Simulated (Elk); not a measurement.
## SmS: which magnetic order is lowest

Does SmS prefer parallel or opposed moments, or none?

Method: PBE with U = 6.70 eV, J = 0.70 eV on Sm f; all-electron APW+lo, Dirac cores, scalar-relativistic bands, in Elk 11.2.3 (patched build).

The database entry behind the starting cell differs from later determinations by our own check (inexact against later determinations), so it need not match the best structure at ambient conditions.

## Step 1: The starting structure

It takes space group Fm-3m (No. 225, cubic). Conventional cell: a = 5.880 Å, b = 5.880 Å, c = 5.880 Å, α = 90.00°, β = 90.00°, γ = 90.00°. Nearest to Sm lie 6 S at 2.94 Å. S has 6 Sm at 2.94 Å nearest. Farther neighbours and most contacts between anions are not listed.

## Step 2: Start 1: ferro +

The parallel start comes first: it fits the smallest cell, keeps the most symmetry and shows whether parallel moments form. A Hubbard U of customary size acts on the open shell; it was not fitted to this crystal.

The last three numbers of an atom's line are a seed field in its sphere. It points against the wanted moment and shrinks by the factor reducebf each loop.

elk.in reads:

```
tasks
  0

xctype
  20

reducebf
  0.6

epsengy
  1e-05

maxscl
  100

rgkmax
  7.0

nempty
  12

swidth
  0.003

lmaxi
  3

spinpol
  .true.

sppath
  './'

avec
  0.00000000000 5.55579480640 5.55579480640
  5.55579480640 0.00000000000 5.55579480640
  5.55579480640 5.55579480640 0.00000000000

atoms
  2
  'Sm.in'
  1
  0.5000000000 0.5000000000 0.5000000000   0.000000 0.000000 -0.375000
  'S.in'
  1
  0.0000000000 0.0000000000 0.0000000000   0.000000 0.000000 0.000000

ngridk
  6 6 6

dft+u
  1 1
  1 3 0.246220 0.025725
```

Run with:

```sh
$ OMP_NUM_THREADS=4 elk
```

Numbers of over 12 decimals in the logs are rounded to 6 here.

The program printed:

```text
Warning(linengy): could not find 2 linearisation energies in s.c. loop 7
Warning(rhonorm): total charge density incorrect for s.c. loop 7
 Calculated :    68.39334412
 Required   :    78.00000000
Warning(linengy): could not find 1 linearisation energies in s.c. loop 8
Warning(rhonorm): total charge density incorrect for s.c. loop 8
 Calculated :    67.94071885
 Required   :    78.00000000
Warning(linengy): could not find 1 linearisation energies in s.c. loop 9
Warning(rhonorm): total charge density incorrect for s.c. loop 9
 Calculated :    68.04561275
 Required   :    78.00000000
Warning(linengy): could not find 2 linearisation energies in s.c. loop 10
Warning(rhonorm): total charge density incorrect for s.c. loop 10
 Calculated :    68.06462497
 Required   :    78.00000000
Warning(linengy): could not find 2 linearisation energies in s.c. loop 11
Warning(rhonorm): total charge density incorrect for s.c. loop 11
 Calculated :    68.11761767
 Required   :    78.00000000
Warning(linengy): could not find 1 linearisation energies in s.c. loop 12
Warning(linengy): could not find 2 linearisation energies in s.c. loop 13
Warning(linengy): could not find 3 linearisation energies in s.c. loop 14
Warning(rhonorm): total charge density incorrect for s.c. loop 14
 Calculated :    77.78850068
 Required   :    78.00000000
Warning(linengy): could not find 3 linearisation energies in s.c. loop 15
Warning(rhonorm): total charge density incorrect for s.c. loop 15
 Calculated :    77.53696568
 Required   :    78.00000000
Warning(linengy): could not find 3 linearisation energies in s.c. loop 16
Warning(linengy): could not find 2 linearisation energies in s.c. loop 17
Warning(linengy): could not find 1 linearisation energies in s.c. loop 18
Warning(linengy): could not find 1 linearisation energies in s.c. loop 19
Warning(gndstate): forces or DFT+U at lmaxo under 8 : 6
  [figures from our tests cut]: type lmaxo 8 and lmaxapw 10

--- INFO.OUT ---
┌─────────────────────────┐
│ Elk code version 11.2.3 │
└─────────────────────────┘

All units are atomic (Hartree, Bohr, etc.)

┌─────────────────────────────────────────────────┐
│ Ground-state run starting from atomic densities │
└─────────────────────────────────────────────────┘

Lattice vectors :
   0.000000000       5.555794806       5.555794806
   5.555794806       0.000000000       5.555794806
   5.555794806       5.555794806       0.000000000

Reciprocal lattice vectors :
 -0.5654623259      0.5654623259      0.5654623259
  0.5654623259     -0.5654623259      0.5654623259
  0.5654623259      0.5654623259     -0.5654623259

Unit cell volume      :    342.9798357
Brillouin zone volume :   0.7232209815

Muffin-tin inner radius fraction :   0.1000000000E-01

Nuclei treated as point charges

Species : 1 (Sm)
 parameters loaded from : Sm.in
 name : samarium
 nuclear charge    :   -62.00000000
 electronic charge :    62.00000000
 atomic mass :    274089.5128
 muffin-tin radius :    2.800000000
 number of radial points in muffin-tin :   1393
 inner part over the whole radius :   0.9921564312E-02
 number on inner part of muffin-tin    :    997
 approximate nuclear radius :   0.9496109131E-04
 number of mesh points to nuclear radius :    510
 atomic positions (lattice), magnetic fields (Cartesian) :
  1 :   0.00000000  0.00000000  0.00000000    0.00000000  0.00000000 -0.37500000

Species : 2 (S)
 parameters loaded from : S.in
 name : sulphur
 nuclear charge    :   -16.00000000
 electronic charge :    16.00000000
 atomic mass :    58450.91931
 muffin-tin radius :    2.200000000
 number of radial points in muffin-tin :    793
 inner part over the whole radius :   0.9890556315E-02
 number on inner part of muffin-tin    :    554
 approximate nuclear radius :   0.6195814986E-04
 number of mesh points to nuclear radius :    251
 atomic positions (lattice), magnetic fields (Cartesian) :
  1 :   0.50000000  0.50000000  0.50000000    0.00000000  0.00000000  0.00000000

Total number of atoms per unit cell :    2
Total muffin-tin volume :    136.5545607
 ratio of muffin-tin to unit cell volume :   0.3981416586

Spin treatment :
 spin-polarised
 global magnetic field (Cartesian) :    0.000000000       0.000000000       0.000000000
 collinear magnetisation in z-direction

Number of Bravais lattice symmetries :   48
Number of crystal symmetries         :   48
Crystal has inversion symmetry
Real symmetric eigensolver will be used

k-point grid :      6     6     6
k-point offset :    0.000000000       0.000000000       0.000000000
k-point set is reduced with full crystal symmetry group
Total number of k-points :       16

Muffin-tin radius times maximum |G+k| :    7.000000000
 using average radius
Maximum |G+k| for APW functions       :    2.800000000
Maximum (1/2)|G+k|²                   :    3.920000000
Maximum |G| for potential and density :    12.00000000
Constant for pseudocharge density :    8
 order of it for each species :   15  15
 order of it for pair densities of each species (exact exchange by exxq0 0: 15) :   12   6
Radial integration step length :    1

G-vector grid sizes :     32    32    32
Number of G-vectors :     9841

Maximum angular momentum used for
 APW functions            :    8
 outer part of muffin-tin :    6
 inner part of muffin-tin :    3

Total nuclear charge    :   -78.00000000
Total core charge       :    56.00000000
Total valence charge    :    22.00000000
Total excess charge     :    0.000000000
Total electronic charge :    78.00000000

Effective Wigner radius, rₛ :    1.016315288

Number of empty states         :     24
Total number of valence states :     72
Total number of core states    :     56

Third-order local-orbitals added for an l without core states : T
Total number of local-orbitals :     39

Exchange-correlation functional :     20     0     0
 Perdew-Burke-Ernzerhof, Phys. Rev. Lett. 77, 3865 (1996)
 gradient requirement :    1
 generalised gradient approximation (GGA)

DFT+U calculation
 fully localised limit (FLL)
 see Phys. Rev. B 52, R5467 (1995)
 species : 1 (Sm), l = 3, U =   0.24622000, J =   0.02572500

Smearing type :    3
 Fermi-Dirac
Smearing width :   0.3000000000E-02
Effective electronic temperature (K) :    947.3250744

Mixing type :    3
 Broyden mixing, J. Phys. A: Math. Gen. 17, L317 (1984)

Kohn-Sham potential initialised from atomic data

┌──────────────────────────────┐
│ Self-consistent loop started │
└──────────────────────────────┘

┌─────────────────┐
│ Loop number : 1 │
└─────────────────┘

Energies :
 Fermi                       :     0.206143
 sum of occupied eigenvalues :     -6654.7134634565
 electron kinetic            :      11690.358226231
 core electron kinetic       :      11544.542955482
[...]
exchange                    :     -256.35960867496
 correlation                 :     -4.115489
 DFT+U                       :     0.292066
 electron entropic           :    -0.95366572468880E-02
 total energy                :     -10833.261255707
 (external B-field energy excluded from total)

Density of states at Fermi energy :    346.1997749
 (states/Hartree/unit cell)

Estimated indirect band gap :   0.3890227771E-04
 from k-point 10 to k-point 15
Estimated direct band gap   :   0.1471506559E-02
 at k-point 9

Charges :
 core                        :    56.00000000
 valence                     :    22.00000000
 interstitial                :    4.085825289
 muffin-tins (core leakage)
  species : 1 (Sm)
   atom 1                    :    58.96969185     (  0.2972258864E-04)
  species : 2 (S)
   atom 1                    :    14.94448286     (  0.6948554316E-04)
 total in muffin-tins        :    73.91417471
 total calculated charge     :    77.99998920
 total charge                :    78.00000000
 error                       :   0.1080316777E-04

Moments :
 interstitial                :   0.3087057919
 muffin-tins
  species : 1 (Sm)
   atom 1                    :    4.436665750
  species : 2 (S)
   atom 1                    :  -0.1972351829E-02
 total in muffin-tins        :    4.434693398
 total moment                :    4.743399190

┌─────────────────┐
│ Loop number : 2 │
└─────────────────┘

Energies :
 Fermi                       :     0.176338
 sum of occupied eigenvalues :     -6655.3962370057
 electron kinetic            :      11700.577480366
 core electron kinetic       :      11542.869850620
 Coulomb                     :     -22275.327102245
 Coulomb potential           :     -18045.057257280
 nuclear-nuclear             :     -943.15778738225
 electron-nuclear            :     -24635.910096908
 Hartree                     :      3303.7407820454
 Madelung                    :     -13252.798473605
 xc potential                :     -310.54444267352
 xc effective B-field        :    -0.342177
 external B-field            :      0.000000
 exchange                    :     -257.36351735187
 correlation                 :     -4.119123
 DFT+U                       :     0.465732
 electron entropic           :    -0.45221761326084E-02
 total energy                :     -10835.771052663
 (external B-field energy excluded from total)

Density of states at Fermi energy :    140.4372943
 (states/Hartree/unit cell)

Estimated indirect band gap :   0.1312375545E-02
 from k-point 6 to k-point 10
Estimated direct band gap   :   0.2471572112E-02
 at k-point 5

Charges :
 core                        :    56.00000000
 valence                     :    22.00000000
 interstitial                :    3.659098819
 muffin-tins (core leakage)
  species : 1 (Sm)
   atom 1                    :    59.48899628     (  0.2935681550E-04)
  species : 2 (S)
   atom 1                    :    14.85190490     (  0.6955255344E-04)
 total in muffin-tins        :    74.34090118
 total calculated charge     :    77.99997674
 total charge                :    78.00000000
 error                       :   0.2325615290E-04

Moments :
 interstitial                :   0.2667829439
 muffin-tins
  species : 1 (Sm)
   atom 1                    :    5.158110427
  species : 2 (S)
   atom 1                    :  -0.2031127839E-01
 total in muffin-tins        :    5.137799149
 total moment                :    5.404582092

RMS change in Kohn-Sham potential (target) :    3.811901090     (  0.1000000000E-05)
Absolute change in total energy (target)   :    2.509796956     (  0.1000000000E-04)

[... loops 3 to 58 left out ...]

┌──────────────────┐
│ Loop number : 59 │
└──────────────────┘

Energies :
 Fermi                       :     0.258403
 sum of occupied eigenvalues :     -6649.1093709461
 electron kinetic            :      11715.071402125
 core electron kinetic       :      11544.733689257
 Coulomb                     :     -22287.199307592
 Coulomb potential           :     -18021.569304386
 nuclear-nuclear             :     -943.15778738225
 electron-nuclear            :     -24683.081124018
 Hartree                     :      3339.0396038082
 Madelung                    :     -13276.414655399
 xc potential                :     -342.18239087217
 xc effective B-field        :    -0.429078
 external B-field            :      0.000000
 exchange                    :     -258.31957235462
 correlation                 :     -4.127431
 DFT+U                       :     0.545988
 electron entropic           :    -0.50159524868068E-02
 total energy                :     -10834.033936480
 (external B-field energy excluded from total)

Density of states at Fermi energy :    186.5831633
 (states/Hartree/unit cell)

Estimated indirect band gap :   0.5316017735E-03
 from k-point 1 to k-point 5
Estimated direct band gap   :   0.1500568261E-02
 at k-point 1

Charges :
 core                        :    56.00000000
 valence                     :    22.00000000
 interstitial                :    3.347827587
 muffin-tins (core leakage)
  species : 1 (Sm)
   atom 1                    :    60.07624794     (  0.2772476555E-04)
  species : 2 (S)
   atom 1                    :    14.57592448     (  0.7045068096E-04)
 total in muffin-tins        :    74.65217241
 total calculated charge     :    78.00000144
 total charge                :    78.00000000
 error                       :   0.1436543698E-05

Moments :
 interstitial                :   0.2123337072
 muffin-tins
  species : 1 (Sm)
   atom 1                    :    5.801842888
  species : 2 (S)
   atom 1                    :  -0.7691472729E-01
 total in muffin-tins        :    5.724928161
 total moment                :    5.937261868

RMS change in Kohn-Sham potential (target) :   0.2405910157E-06 (  0.1000000000E-05)
Absolute change in total energy (target)   :   0.6703336112E-05 (  0.1000000000E-04)

Convergence targets achieved

┌──────────────────┐
│ Loop number : 60 │
└──────────────────┘

Energies :
 Fermi                       :     0.258403
 sum of occupied eigenvalues :     -6649.1093781670
 electron kinetic            :      11715.071406178
 core electron kinetic       :      11544.733680558
 Coulomb                     :     -22287.199322560
 Coulomb potential           :     -18021.569280741
 nuclear-nuclear             :     -943.15778738225
 electron-nuclear            :     -24683.081177583
 Hartree                     :      3339.0396424052
 Madelung                    :     -13276.414682190
 xc potential                :     -342.18242574745
 xc effective B-field        :    -0.429078
 external B-field            :      0.000000
 exchange                    :     -258.31957348289
 correlation                 :     -4.127431
 DFT+U                       :     0.545988
 electron entropic           :    -0.50159533860336E-02
 total energy                :     -10834.033948461
 (external B-field energy excluded from total)

Density of states at Fermi energy :    186.5832222
 (states/Hartree/unit cell)

Estimated indirect band gap :   0.5315950112E-03
 from k-point 1 to k-point 5
Estimated direct band gap   :   0.1500563933E-02
 at k-point 1

Charges :
 core                        :    56.00000000
 valence                     :    22.00000000
 interstitial                :    3.347827231
 muffin-tins (core leakage)
  species : 1 (Sm)
   atom 1                    :    60.07624841     (  0.2772476181E-04)
  species : 2 (S)
   atom 1                    :    14.57592436     (  0.7045067843E-04)
 total in muffin-tins        :    74.65217277
 total calculated charge     :    78.00000144
 total charge                :    78.00000000
 error                       :   0.1436562485E-05

Moments :
 interstitial                :   0.2123335311
 muffin-tins
  species : 1 (Sm)
   atom 1                    :    5.801843365
  species : 2 (S)
   atom 1                    :  -0.7691472024E-01
 total in muffin-tins        :    5.724928644
 total moment                :    5.937262175

┌──────────────────────────────┐
│ Self-consistent loop stopped │
└──────────────────────────────┘

Warning : forces or DFT+U at lmaxo under 8 : 6

Wrote STATE.OUT
```

Elapsed: 2.3 min, on 4 threads of Arm Neoverse N1, shared host; peak memory 0.36 GiB; 8.3 min of CPU time.

This step gave:

```yaml
density_of_states_at_the_fermi_level: 6.857 states/eV/cell
moment_between_the_spheres: 0.2123 μB
magnetization: 5.937 μB
final_state: ferromagnetic
largest_moment: 5.802 μB
```

After 60 cycles the largest moment stands at 5.80 μB.

(Continued in part 2 of 2.)

[Logs and program files are shortened in this print: banners, set-up blocks, solver, clock and traceback lines can be left out without a mark of their own.]

[Logs are printed without paths, hosts, clocks, repeated set-up lines and the standing remarks that a program may print on its own settings, such as how far it seeks lower states.]

[Hosts, paths, dates, database ids (printed as entryN), source tags and the programs' standing remarks are cut or masked in the printed files.]

[Where a cell is said to come from a database of computed structures, the database is the Materials Project.]
